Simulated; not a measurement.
# TlCl (Fm-3m): a volume series of phonon spectra, part 2 of 5

Which modes of TlCl drive its thermal expansion? The starting cell is a computed one from a database.

DFT LDA, scalar-relativistic, plane waves, PAW.

So far. Step 2 (Probe on a coarse mesh): The start is under -2.5 GPa at this level and looks like an insulator or semiconductor on this mesh.

## Step 4: A second relaxation

The relaxation is run once more from where the first one ended, as the script does after a large change of volume or of the gap, with mesh and occupations reviewed.

The input, input.yaml:

```yaml
crystal:
  lattice:
    - [0.0, 3.0984315635, 3.0984315635]
    - [3.0984315635, 0.0, 3.0984315635]
    - [3.0984315635, 3.0984315635, 0.0]
  atoms:
    - { symbol: Tl, position: [0.0, 0.0, 0.0] }
    - { symbol: Cl, position: [0.5, 0.5, 0.5] }
kpoints:
  mp_grid: { grid: [8, 8, 8] }
hamiltonian:
  xc: lda
scf:
  occupations: { method: gaussian, width: 0.02 }
output:
  forces: true
  stress: true
  eigenvalues: true
  write_density: true
  write_potential: true
  elf: true
  volumetric_format: npy
relax:
  adjacent_minimum: "off"
  f_tol: 0.005
  max_steps: 80
  cell: { stress_tol: 0.05 }
```

Command:

```console
$ dft run input.yaml --threads 2 --pin off --max-ram 5120MiB --backend cpu --events-out ev --progress --plain --runs-dir out
```

Numbers of over 12 decimals in the logs are rounded to 6 here.

The program printed:

```text
[...]
Crystal: 2 atoms, lattice volume = 59.492 Å³
Basis set: ecut = 420 eV, 1211 PW (Γ)
Bands: 14, of which v1, the nominal top of the filled ones, is band 10 counted from 1 (9 counted from 0)
Symmetry: 48 space group operations
[...]
k-points: 29 of 512
[...]
SCF iter   1: F=—  HF=-12192.420105 eV  |F-HF|=—  |Δ(HF+E_count)|=         —  Δρ=6.84e-3  dr2=4.26e-2  ethr=1.77e-3  ⟨swp⟩=6.2  Hψ=2198  notcnv=0
[...]
SCF iter   6: F=-12192.404503 eV  HF=-12192.404503 eV  |F-HF|=5.64e-11  |Δ(HF+E_count)|=   8.05e-8  Δρ=3.03e-6  dr2=3.28e-9  ethr=5.00e-10  ⟨swp⟩=8.0  Hψ=2429  notcnv=0
SCF 1 converged in 6 iterations: F = -12192.404503 eV  dr2 = 3.28e-9
[...]
relax step   1: F+E_penalty+E_count = -12192.40450321 eV  Δ(F+E_penalty+E_count) = +0.000e0 eV  max|allowed force component| = 5.654e-30 eV/Å  Δτ_max = 0.0000 Å  P = -0.002 GPa  Ω = 59.492 Å³  (6 SCF iters, dr2 threshold 1.00e-7 eV, accepted)
[...]
SCF iter   1: F=—  HF=-12192.404503 eV  |F-HF|=—  |Δ(HF+E_count)|=         —  Δρ=2.94e-6  dr2=3.27e-9  ethr=1.66e-7  ⟨swp⟩=3.5  Hψ=3493  notcnv=0
eigensolver tolerance schedule: the retry pair's looser diagonalisation over-reported the residual by 10155.69 of it (diagonalisation noise at 1.19 of the residual, at the tolerance the schedule requests for it); recorded, not acted on — ethr = c·dr2/N_el stays at c = 1.0e-1
[...]
SCF iter   2: F=—  HF=-12192.404503 eV  |F-HF|=—  |Δ(HF+E_count)|=   1.73e-7  Δρ=1.56e-6  dr2=4.83e-10  ethr=1.63e-11  ⟨swp⟩=2.2  Hψ=701  notcnv=0
[...]
SCF iter   4: F=-12192.404503 eV  HF=-12192.404503 eV  |F-HF|=5.46e-12  |Δ(HF+E_count)|=  2.91e-11  Δρ=1.21e-7  dr2=1.04e-11  ethr=1.00e-12  ⟨swp⟩=5.2  Hψ=1715  notcnv=0
SCF 2 converged in 4 iterations: F = -12192.404503 eV  dr2 = 1.04e-11
relax step   2: F+E_penalty+E_count = -12192.40450321 eV  Δ(F+E_penalty+E_count) = -7.749e-10 eV  max|allowed force component| = 7.083e-30 eV/Å  Δτ_max = 0.0000 Å  P = -0.002 GPa  Ω = 59.492 Å³  stress off target by 2.29e-3 GPa  SCF on the basis re-selected at this cell (its energy is not comparable with the rows above)  (4 SCF iters)
basis re-selected at this cell: Δ(F+E_penalty+E_count) = -7.749e-10 eV, ΔP = +0.000 GPa vs the last step (what re-selecting the basis moved, of the pressure what is left beyond the Pulay correction that the steps carried, after the strain that the cell walked since its last selection, with what the two solves' SCF thresholds leave and, on support functions, any second-order correction that the steps lacked; it is no  [...]
SCF converged after 4 iterations
Free energy (F): -12192.404503 eV
[...]
Internal energy: -12192.404503 eV  (E = F + TS)
E sigma→0 (E₀):  -12192.404503 eV
Fermi energy:    5.783610 eV
[...]
--- Stress (GPa, compression-positive) ---
       -0.002286      -0.000000      -0.000000
        0.000000      -0.002286       0.000000
        0.000000      -0.000000      -0.002286
  P = ⅓ Tr σ = -0.0023 GPa (-0.023 kbar)
--- Band table (eV; the first three rows and the last of 29) ---
  k-point 0: bands = [... 6 lower, 0.4608, 2.4622, 2.4622, 2.4622, 11.9017, 11.9017, 11.9017, 13.3331]
  k-point 1: bands = [... 6 lower, 0.1372, 2.4970, 2.4970, 2.8673, 10.5068, 11.2364, 11.2364, 13.2145]
  k-point 2: bands = [... 6 lower, -0.4081, 2.5850, 2.5850, 3.6576, 8.7069, 10.2292, 10.2292, 13.1639]
  k-point 28: bands = [... 6 lower, 0.1174, 1.3963, 1.3963, 3.7256, 8.9452, 9.6891, 9.6891, 14.4535]
--- Relaxed structure (1 steps of the walk, 1 accepted, 1 SCFs on fresh bases) ---
[...]
cell:  # Å, volume = 59.4916 Å³
    - [0.0, 3.0984315635, 3.0984315635]
    - [3.0984315635, 0.0, 3.0984315635]
    - [3.0984315635, 3.0984315635, 0.0]
  atoms:
    - { symbol: Tl, position: [0.0, 0.0, 0.0] }
    - { symbol: Cl, position: [0.5, 0.5, 0.5] }
```

Run time: 1.7 s. Hardware: 2 threads of Arm Neoverse V2, shared host; peak memory 0.31 GiB.

Little changed from the start: no atom moved by 0.005 Å and no cell edge by 0.1 %.

This step gave:

```yaml
pressure: -0.002286 GPa
```

Valence density in the ac plane of the conventional cell at fractional y = 0.000, with atoms of Tl and Cl within 0.2 Å of it. It is the smooth field of the valence electrons, not physical close to the nuclei.

Ten steps, logarithmic in the rise over the least value, from '_' (0.0 e/Å³) to '@' (7.8 e/Å³), each cell a mean:
```
@@%%**--..--++**++****==::::==##@@
##**==::..::==++****++--....--++##
++==::..__..::--====--..____::--==
::::..______..::::::..________..::
::....______..::::::..________..::
==--::..__..::======--..____..--==
**++==::..::==**####++--....--++**
++**++--..--**%%@@@@##==::::==****
--**++--::--**%%@@@@##==::::==**++
****==::..--++##%%%%**==::::--++**
++==--......--++****==::....::==++
--::..______..------::..____..::--
::..________....::....________....
--::..______..::----::..____..::--
**++--..__..--==++++==::....::==**
%%##++::..::==******++--..::==**%%
@@%%**--::--++**--++**==::::++##@@
```
Columns run along a (6.2 Å), rows up along c (6.2 Å), edges of the conventional cell, whose origin can differ from the input's. Atoms in or near the plane, at fractional coordinates: Tl at (0.00, 0.00), Tl at (0.50, 0.50), Cl at (0.50, 0.00), Cl at (0.00, 0.50).

Electrostatic potential energy in the ac plane of the conventional cell at fractional y = 0.000, with atoms of Tl and Cl within 0.2 Å of it. With pseudopotentials it is smooth inside the atoms' cores, unlike the true potential.

Ten even steps from '_' (-43 eV) to '@' (9 eV), each cell a mean:
```
____==%%@@@@**..____==%%@@@@**..__
..--**@@@@@@%%++--==##@@@@@@%%==..
**##%%@@@@@@@@@@%%%%@@@@@@@@@@%%**
@@@@@@@@@@@@@@@@@@@@@@@@@@@@@@@@@@
@@@@@@@@@@@@@@@@@@@@@@@@@@@@@@@@@@
%%@@@@@@@@@@%%##**##%%@@@@@@@@@@%%
--++%%@@@@@@**--..::++%%@@@@@@##==
__..##@@@@%%==______::##@@@@%%==__
____**@@@@%%--__..__..**@@@@%%--__
__--##@@@@%%++..____--##@@@@@@++..
**##@@@@@@@@%%++--==**%%@@@@@@%%**
@@@@@@@@@@@@@@%%%%%%@@@@@@@@@@@@@@
@@@@@@@@@@@@@@@@@@@@@@@@@@@@@@@@@@
%%%%@@@@@@@@@@@@@@@@@@@@@@@@@@@@%%
--++%%@@@@@@@@##**##%%@@@@@@%%**==
__..++%%@@@@##--__..++@@@@@@##--__
..__--%%@@@@**______--%%@@@@**..__
```
Columns run along a (6.2 Å; values clipped at the 3rd and 97th percentile), rows up along c (6.2 Å), edges of the conventional cell, whose origin can differ from the input's. Atoms in or near the plane, at fractional coordinates: Tl at (0.00, 0.00), Tl at (0.50, 0.50), Cl at (0.50, 0.00), Cl at (0.00, 0.50).

ELF in the ac plane of the conventional cell at fractional y = 0.000, with atoms of Tl and Cl within 0.2 Å of it. It is the smooth field of the valence electrons, not physical close to the nuclei.

Values, 9 rows by 16 columns, each cell a mean:
```
0.16 0.31 0.40 0.22 0.20 0.66 0.84 0.75 0.71 0.83 0.79 0.37 0.16 0.34 0.37 0.20
0.32 0.30 0.23 0.10 0.08 0.28 0.49 0.59 0.61 0.54 0.38 0.13 0.07 0.18 0.27 0.31
0.42 0.37 0.24 0.09 0.05 0.12 0.20 0.24 0.25 0.22 0.16 0.07 0.05 0.17 0.32 0.41
0.79 0.83 0.73 0.32 0.14 0.32 0.40 0.29 0.26 0.35 0.38 0.20 0.17 0.59 0.82 0.82
0.50 0.79 0.82 0.42 0.17 0.36 0.32 0.07 0.06 0.20 0.40 0.24 0.23 0.71 0.84 0.62
0.82 0.80 0.66 0.26 0.12 0.29 0.38 0.35 0.33 0.38 0.35 0.17 0.14 0.51 0.76 0.81
0.29 0.24 0.15 0.05 0.04 0.10 0.17 0.21 0.22 0.19 0.13 0.05 0.04 0.11 0.21 0.28
0.35 0.35 0.29 0.14 0.10 0.39 0.64 0.73 0.74 0.69 0.52 0.20 0.09 0.23 0.34 0.36
0.11 0.24 0.40 0.23 0.22 0.70 0.85 0.69 0.58 0.80 0.81 0.40 0.17 0.36 0.35 0.12
```
Columns run along a (6.2 Å), rows up along c (6.2 Å), edges of the conventional cell, whose origin can differ from the input's. Atoms in or near the plane, at fractional coordinates: Tl at (0.00, 0.00), Tl at (0.50, 0.50), Cl at (0.50, 0.00), Cl at (0.00, 0.50).

## Step 5: Relaxing to small residual forces and stress

The relaxation is repeated with tighter thresholds on force and stress, since phonons are sensitive to what is left; a change of mesh or smearing in the input moves the cell too.

input.yaml, the sections that differ from step 4:

```yaml
scf:
  occupations: { method: fixed }
output:
  forces: true
  stress: true
  eigenvalues: true
relax:
  adjacent_minimum: "off"
  f_tol: 0.001
  max_steps: 60
  cell: { stress_tol: 0.01 }
# crystal, kpoints, hamiltonian: as in step 4
```

The program printed:

```text
[...]
Crystal: 2 atoms, lattice volume = 59.492 Å³
Basis set: ecut = 420 eV, 1211 PW (Γ)
Bands: 14, of which v1, the nominal top of the filled ones, is band 10 counted from 1 (9 counted from 0)
Symmetry: 48 space group operations
[...]
k-points: 29 of 512
[...]
k-point 28: bands = [... 6 lower, 0.1174, 1.3963, 1.3963, 3.7256, 8.9452, 9.6891, 9.6891, 14.4535]
--- Relaxed structure (1 steps of the walk, 1 accepted, 1 SCFs on fresh bases) ---
[...]
cell:  # Å, volume = 59.4916 Å³
    - [0.0, 3.0984315635, 3.0984315635]
    - [3.0984315635, 0.0, 3.0984315635]
    - [3.0984315635, 3.0984315635, 0.0]
  atoms:
    - { symbol: Tl, position: [0.0, 0.0, 0.0] }
    - { symbol: Cl, position: [0.5, 0.5, 0.5] }
[key lines of the parts left out:]
SCF converged after 5 iterations
Free energy (F): -12192.404503 eV
Fermi energy:    4.920944 eV
P = ⅓ Tr σ = -0.0023 GPa (-0.023 kbar)
```

Wall time 1.6 s (2 threads); peak memory 0.3 GiB.

Little changed from the start: no atom moved by 0.005 Å and no cell edge by 0.1 %.

Numbers from this step:

| Quantity | Value |
| --- | --- |
| pressure | -0.002285 GPa |

The residual pressure is -0.0023 GPa, small enough for phonons.

[end of part 2 of 5]

[Logs are printed without paths, hosts, clocks, repeated set-up lines and the standing remarks that a program may print on its own settings, such as how far it seeks lower states.]

[Hosts, paths, dates, database ids (printed as entryN), source tags and the programs' standing remarks are cut or masked in the printed files.]

[A step with changed settings may run another functional than the one named; its input shows which.]

[Of the runs on displaced cells, only some may be shown.]
